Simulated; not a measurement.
**How the geometry moves the gap of Sb2S3 (Stibnite)**

Wanted: the change of the gap of Sb2S3 (Stibnite) on relaxing cell and ions.

Calculated with an electronic-structure code; PBE, HSE06 and G0W0, plane waves, PAW.

**Experimental background.**

- Gap 1.73 eV: optical gap; UV-visible absorption, Kubelka-Munk analysis; bulk crystal (natural single crystal) (“Phase transition mechanism and bandgap engineering of Sb2S3 at gigapascal pressures”, 2021, pmc:9814834).

- Gap 1.71 ± 0.03 eV: optical gap, Tauc plot assuming direct allowed transition; UV-vis reflectance, Kubelka-Munk and Tauc plot; powder (crystalline rods about 5.4 um long and 1 um wide, hot-injection synthesis at 150 C for 30 h, dispersed in isop) (“Revealing the formation mechanism and band gap tuning of Sb2S3 nanoparticles”, 2021, pmc:8450970).

- Gap 1.65 eV: optical absorption onset; optical absorption; film (160 nm hydrothermal polycrystalline film on CdS/FTO) (“Ultrafast self-trapping of photoexcited carriers sets the upper limit on antimony trisulfide photovoltaic devices”, 2019, pmc:6778121).

- Gap 1.7 eV: optical absorption onset; optical absorption; bulk crystal (130 nm flake exfoliated from a vapor-transport-grown single crystal) (“Ultrafast self-trapping of photoexcited carriers sets the upper limit on antimony trisulfide photovoltaic devices”, 2019, pmc:6778121).

This is a report of a sequence of runs, with most program output left out.

**1. The structure**

It takes space group Pnma (No. 62, orthorhombic). Conventional cell: a = 11.311 Å, b = 3.839 Å, c = 11.223 Å, α = 90.00°, β = 90.00°, γ = 90.00°. Sb has 6 S at 2.52 to 3.16 Å nearest. Nearest to Sb lie 5 S at 2.46 to 2.85 Å. Nearest to S lie 3 Sb at 2.52 to 2.68 Å. Nearest to S lie 5 Sb at 2.46 to 3.11 Å. Nearest to S lie 3 Sb at 2.54 to 3.16 Å. Farther neighbours and most contacts between anions are not listed.

The cell and positions come from the Crystallography Open Database and are kept as given unless a step says otherwise. Spin-orbit coupling is left out unless a step names it. The default PAW set here is soft_2. Its files were made with PBE.

**2. PBE bands at the given cell**

The cheap functional maps the bands first; the places of the edges decide which points the dearer methods must see.

This step: DFT, PBE, plane waves, PAW.

File input.yaml:

```yaml
crystal:
  lattice:
    - [11.311, 0.0, 0.0]
    - [0.0, 3.8389, 0.0]
    - [0.0, 0.0, 11.223]
  atoms:
    - { symbol: Sb, position: [0.47061, 0.25, 0.32595] }
    - { symbol: Sb, position: [0.02939, 0.75, 0.82595] }
    - { symbol: Sb, position: [0.97061, 0.25, 0.17405] }
    - { symbol: Sb, position: [0.52939, 0.75, 0.67405] }
    - { symbol: Sb, position: [0.35059, 0.75, 0.03602] }
    - { symbol: Sb, position: [0.14941, 0.25, 0.53602] }
    - { symbol: Sb, position: [0.85059, 0.75, 0.46398] }
    - { symbol: Sb, position: [0.64941, 0.25, 0.96398] }
    - { symbol: S, position: [0.29214, 0.25, 0.19181] }
    - { symbol: S, position: [0.20786, 0.75, 0.69181] }
    - { symbol: S, position: [0.79214, 0.25, 0.30819] }
    - { symbol: S, position: [0.70786, 0.75, 0.80819] }
    - { symbol: S, position: [0.5498, 0.75, 0.123] }
    - { symbol: S, position: [0.9502, 0.25, 0.623] }
    - { symbol: S, position: [0.0498, 0.75, 0.377] }
    - { symbol: S, position: [0.4502, 0.25, 0.877] }
    - { symbol: S, position: [0.3751, 0.75, 0.4389] }
    - { symbol: S, position: [0.1249, 0.25, 0.9389] }
    - { symbol: S, position: [0.8751, 0.75, 0.0611] }
    - { symbol: S, position: [0.6249, 0.25, 0.5611] }
kpoints:
  mp_grid: { grid: [2, 6, 2] }
  band_path:
    path:
      - [[0.0, 0.0, 0.0], [0.5, 0.0, 0.0], [0.5, 0.5, 0.0], [0.0, 0.5, 0.0], [0.0, 0.0, 0.0], [0.0, 0.0, 0.5], [0.5, 0.0, 0.5], [0.5, 0.5, 0.5], [0.0, 0.5, 0.5], [0.0, 0.0, 0.5]]
      - [[0.5, 0.0, 0.0], [0.5, 0.0, 0.5]]
      - [[0.0, 0.5, 0.0], [0.0, 0.5, 0.5]]
      - [[0.5, 0.5, 0.0], [0.5, 0.5, 0.5]]
    npoints: 10
hamiltonian:
  xc: pbe
scf:
  occupations: { method: fermi_dirac, width: 0.02 }
  n_extra_bands: 10
output:
  eigenvalues: true
  write_density: true
  write_potential: true
  elf: true
  volumetric_format: npy
```

Started as:

```
$ dft run input.yaml --threads 3 --pin off --max-ram 92160MiB --backend cuda --events-out ev --progress --plain --runs-dir out --devices 1 --max-vram 13GiB
```

The job ended after 17 s (1 × NVIDIA H100 80GB HBM3 (shared by 6 runs) with 3 threads of AMD EPYC 7R13 (Zen 3), shared host; peak memory 1.3 GiB).

Numbers from this step:

```
filled bands         : 96
gap                  : 1.304 eV
valence top at       : Γ
conduction bottom at : k = (0.000, 0.000, 0.450)
least direct gap     : 1.391 eV
```

The gap is indirect, with the least direct gap 0.09 eV higher.

**3. The relaxed cell**

Cell and ions were relaxed with PBE-D3(BJ); that run is not shown. It left this cell:

Symmetry: Pnma, No. 62, orthorhombic system. The conventional cell has a = 11.178 Å, b = 3.845 Å, c = 10.934 Å, α = 90.00°, β = 90.00°, γ = 90.00°. Nearest to Sb lie 6 S at 2.57 to 3.02 Å. Nearest to Sb lie 5 S at 2.50 to 2.85 Å. Nearest to S lie 3 Sb at 2.57 to 2.67 Å. S has 5 Sb at 2.50 to 3.02 Å nearest. S has 3 Sb at 2.57 to 3.02 Å nearest. Farther neighbours and most contacts between anions are not listed.

**4. PBE at the relaxed cell**

The cell differs from the one that the last finished run ended in (a 11.311 → 11.178 Å, c 11.223 → 10.934 Å; other edges change by under 0.2 %).

input.yaml, the sections that differ from step 2:

```yaml
crystal:
  lattice:
    - [11.1775086361, 0.0, 0.0]
    - [0.0, 3.8446149737, 0.0]
    - [0.0, 0.0, 10.9337208842]
  atoms:
    - { symbol: Sb, position: [0.4786911157, 0.25, 0.3263370021] }
    - { symbol: Sb, position: [0.0213088843, 0.75, 0.8263370021] }
    - { symbol: Sb, position: [0.9786911157, 0.25, 0.1736629979] }
    - { symbol: Sb, position: [0.5213088843, 0.75, 0.6736629979] }
    - { symbol: Sb, position: [0.3456750825, 0.75, 0.0343046072] }
    - { symbol: Sb, position: [0.1543249175, 0.25, 0.5343046072] }
    - { symbol: Sb, position: [0.8456750825, 0.75, 0.4656953928] }
    - { symbol: Sb, position: [0.6543249175, 0.25, 0.9656953928] }
    - { symbol: S, position: [0.2888367417, 0.25, 0.1936803317] }
    - { symbol: S, position: [0.2111632583, 0.75, 0.6936803317] }
    - { symbol: S, position: [0.7888367417, 0.25, 0.3063196683] }
    - { symbol: S, position: [0.7111632583, 0.75, 0.8063196683] }
    - { symbol: S, position: [0.5504296536, 0.75, 0.1267912156] }
    - { symbol: S, position: [0.9495703464, 0.25, 0.6267912156] }
    - { symbol: S, position: [0.0504296536, 0.75, 0.3732087844] }
    - { symbol: S, position: [0.4495703464, 0.25, 0.8732087844] }
    - { symbol: S, position: [0.3753314178, 0.75, 0.4414561785] }
    - { symbol: S, position: [0.1246685822, 0.25, 0.9414561785] }
    - { symbol: S, position: [0.8753314178, 0.75, 0.0585438215] }
    - { symbol: S, position: [0.6246685822, 0.25, 0.5585438215] }
# kpoints, hamiltonian, scf, output: as in step 2
```

Run time: 12 s. Hardware: 1 × NVIDIA H100 80GB HBM3 (shared by 6 runs) with 3 threads; peak memory 1.3 GiB.

This step gave:

```yaml
gap: 1.220 eV
valence_top_at: k = (0.000, 0.000, 0.100)
conduction_bottom_at: Γ
least_direct_gap: 1.221 eV
```

The gap is indirect, with the least direct gap 0.001 eV higher.

**5. HSE06 at the relaxed cell**

HSE06 mixes in a quarter of exact exchange at short range. Exchange couples all pairs of k points, which makes a full band path dear, so levels are read on the mesh and at chosen points.

This step: DFT, HSE06, plane waves, PAW.

Edit input.yaml of step 4 so:

```diff
@@ -27,14 +27,20 @@
 kpoints:
-  mp_grid: { grid: [2, 6, 2] }
+  mp_grid: { grid: [2, 4, 2] }
   band_path:
     path:
-      - [[0.0, 0.0, 0.0], [0.5, 0.0, 0.0], [0.5, 0.5, 0.0], [0.0, 0.5, 0.0], [0.0, 0.0, 0.0], [0.0, 0.0, 0.5], [0.5, 0.0, 0.5], [0.5, 0.5, 0.5], [0.0, 0.5, 0.5], [0.0, 0.0, 0.5]]
-      - [[0.5, 0.0, 0.0], [0.5, 0.0, 0.5]]
-      - [[0.0, 0.5, 0.0], [0.0, 0.5, 0.5]]
-      - [[0.5, 0.5, 0.0], [0.5, 0.5, 0.5]]
-    npoints: 10
+      - [0.0, 0.0, 0.0]
+      - [0.5, 0.0, 0.0]
+      - [0.5, 0.5, 0.0]
+      - [0.0, 0.5, 0.0]
+      - [0.0, 0.0, 0.5]
+      - [0.5, 0.0, 0.5]
+      - [0.5, 0.5, 0.5]
+      - [0.0, 0.5, 0.5]
+      - [0.0, 0.0, 0.45]
+      - [0.0, 0.0, 0.1]
+    npoints: 1
 hamiltonian:
-  xc: pbe
+  xc: hse06
 scf:
-  occupations: { method: fermi_dirac, width: 0.02 }
+  occupations: { method: fixed }
   n_extra_bands: 10
```

Elapsed: 1.9 min, on 1 × NVIDIA H100 80GB HBM3 (shared by 6 runs) with 3 threads; peak memory 2.2 GiB; 3.6 min of CPU time.

This step gave:

```
gap                  : 1.672 eV
valence top at       : Γ
conduction bottom at : Γ
least direct gap     : 1.672 eV
```

The gap stands +0.45 eV against PBE.

**6. G0W0 at the relaxed cell**

Now the one-shot GW correction: screening in the RPA, then the self-energy of the levels asked for.

This step: G0W0 on PBE, plane waves, PAW.

Edit input.yaml of step 5 so:

```diff
@@ -28,25 +28,11 @@
   mp_grid: { grid: [2, 4, 2] }
-  band_path:
-    path:
-      - [0.0, 0.0, 0.0]
-      - [0.5, 0.0, 0.0]
-      - [0.5, 0.5, 0.0]
-      - [0.0, 0.5, 0.0]
-      - [0.0, 0.0, 0.5]
-      - [0.5, 0.0, 0.5]
-      - [0.5, 0.5, 0.5]
-      - [0.0, 0.5, 0.5]
-      - [0.0, 0.0, 0.45]
-      - [0.0, 0.0, 0.1]
-    npoints: 1
 hamiltonian:
-  xc: hse06
+  xc: pbe
 scf:
   occupations: { method: fixed }
-  n_extra_bands: 10
-output:
-  eigenvalues: true
-  write_density: true
-  write_potential: true
-  elf: true
-  volumetric_format: npy
+gw:
+  n_empty_bands: 651
+  ecut_chi: 72
+  qp_bands: [v4, c4]
+  qp_kpoints: band_edges
+  screening: { model: contour_deformation }
```

Wall time 1.8 min (1 × NVIDIA H100 80GB HBM3 (shared by 6 runs) with 3 threads); peak memory 3.6 GiB.

Numbers from this step:

| Property | Result |
| --- | --- |
| bands summed | 747 |
| RPA ε∞ on this mesh (eigenvalues) | 10.64, 14.81, 15.41 |
| plane waves in the screening matrix | 653 |
| G0W0 gap on the mesh | 1.395 eV |
| k of the valence top | 0, 0, 0 |
| k of the conduction bottom | 0, 0, 0 |
| starting gap on the mesh | 1.222 eV |
| least direct G0W0 gap on the computed points | 1.395 eV |

The gap on the mesh goes from 1.22 eV to 1.40 eV, a correction of +0.17 eV. Between the two edge states, bare exchange in place of the xc potential would open the gap by 4.30 eV, and correlation takes back 4.13 eV.

**7. G0W0 at the given cell**

File input.yaml:

```yaml
crystal:
  lattice:
    - [11.311, 0.0, 0.0]
    - [0.0, 3.8389, 0.0]
    - [0.0, 0.0, 11.223]
  atoms:
    - { symbol: Sb, position: [0.47061, 0.25, 0.32595] }
    - { symbol: Sb, position: [0.02939, 0.75, 0.82595] }
    - { symbol: Sb, position: [0.97061, 0.25, 0.17405] }
    - { symbol: Sb, position: [0.52939, 0.75, 0.67405] }
    - { symbol: Sb, position: [0.35059, 0.75, 0.03602] }
    - { symbol: Sb, position: [0.14941, 0.25, 0.53602] }
    - { symbol: Sb, position: [0.85059, 0.75, 0.46398] }
    - { symbol: Sb, position: [0.64941, 0.25, 0.96398] }
    - { symbol: S, position: [0.29214, 0.25, 0.19181] }
    - { symbol: S, position: [0.20786, 0.75, 0.69181] }
    - { symbol: S, position: [0.79214, 0.25, 0.30819] }
    - { symbol: S, position: [0.70786, 0.75, 0.80819] }
    - { symbol: S, position: [0.5498, 0.75, 0.123] }
    - { symbol: S, position: [0.9502, 0.25, 0.623] }
    - { symbol: S, position: [0.0498, 0.75, 0.377] }
    - { symbol: S, position: [0.4502, 0.25, 0.877] }
    - { symbol: S, position: [0.3751, 0.75, 0.4389] }
    - { symbol: S, position: [0.1249, 0.25, 0.9389] }
    - { symbol: S, position: [0.8751, 0.75, 0.0611] }
    - { symbol: S, position: [0.6249, 0.25, 0.5611] }
kpoints:
  mp_grid: { grid: [2, 4, 2] }
hamiltonian:
  xc: pbe
scf:
  occupations: { method: fixed }
gw:
  n_empty_bands: 676
  ecut_chi: 72
  qp_bands: [v4, c4]
  qp_kpoints: band_edges
  screening: { model: contour_deformation }
```

Wall time 1.7 min (1 × NVIDIA H100 80GB HBM3 (shared by 6 runs) with 3 threads); peak memory 3.6 GiB; 2.8 min of CPU time.

Numbers from this step:

```yaml
bands_summed: 772
rpa_eps_infinity_on_this_mesh_eigenvalues: 8.727, 13.10, 13.40
plane_waves_in_the_screening_matrix: 693
g0w0_gap_on_the_mesh: 1.608 eV
k_of_the_valence_top: 0, 0, 0
k_of_the_conduction_bottom: 0, 0, -0.5
starting_gap_on_the_mesh: 1.310 eV
least_direct_g0w0_gap_on_the_computed_points: 1.639 eV
```

The gap on the mesh goes from 1.31 eV to 1.61 eV, a correction of +0.30 eV. Between the two edge states, bare exchange in place of the xc potential would open the gap by 4.62 eV, and correlation takes back 4.32 eV.

**8. Together**

G0W0 rows are gaps on the mesh, lowered by the amount that the mesh misses the start's edges, a rough step that assumes the same correction there.

| level | given cell (eV) | relaxed cell (eV) | change (eV) |
| --- | --- | --- | --- |
| PBE | 1.30 | 1.22 | −0.08 |
| HSE06 | - | 1.67 | - |
| G0W0@PBE | 1.60 | 1.39 | −0.21 |

**9. What came out**

* volume change: −3.6 %
* PBE, given cell: 1.30 eV
* PBE, relaxed cell: 1.22 eV
* HSE06, relaxed cell: 1.67 eV
* G0W0@PBE, relaxed cell: 1.39 eV
* G0W0@PBE, given cell: 1.60 eV
* known limits: not at the basis limit; no spin-orbit coupling; coarse k mesh

What this shows: Relaxation changes the volume by −3.6 % and the gap by −0.08 eV (PBE) and −0.21 eV (G0W0@PBE). Against experiment, by G0W0@PBE at the given cell: the gap of 1.60 eV lies −0.13 eV from the measured 1.73 eV (optical, 2021); the gap of 1.60 eV lies −0.05 eV from the measured 1.65 eV (optical, 2019); the gap of 1.60 eV lies −0.10 eV from the measured 1.7 eV (optical, 2019). An exciton line or allowed optical edge lies below the quasiparticle gap by the binding energy; a forbidden edge can push the onset above it. The calculation has static nuclei and no excitons; a measured gap holds zero-point and thermal motion, which mostly lowers it. Bands and cutoff are finite, so the gap is not at the basis limit. The miss can reach some tenths of an eV and take either sign; the mesh is an error of its own. The 2×4×2 mesh is coarse for this cell (its supercell is 15 Å along the shortest edge). The RPA ε∞ on it, from the PBE start, is 8.73, 13.10 and 13.40; such meshes misread the long-range screening, most where the gap is narrow. The many-body steps are scalar-relativistic: spin-orbit coupling is not in them.

[Paths, hosts, dates, memory and timing lines, banners, echoed tables and standing remarks are left out of the program output.]

[Logs are printed without paths, hosts, clocks, repeated set-up lines and the standing remarks that a program may print on its own settings, such as how far it seeks lower states.]

[Runs of the session that timed out or met a known fault of the program may be left out.]

[Cells called generated may have been cut or substituted from an entry of the Crystallography Open Database or the Materials Project.]

[Hosts, paths, dates, database ids (printed as entryN), source tags and the programs' standing remarks are cut or masked in the printed files.]
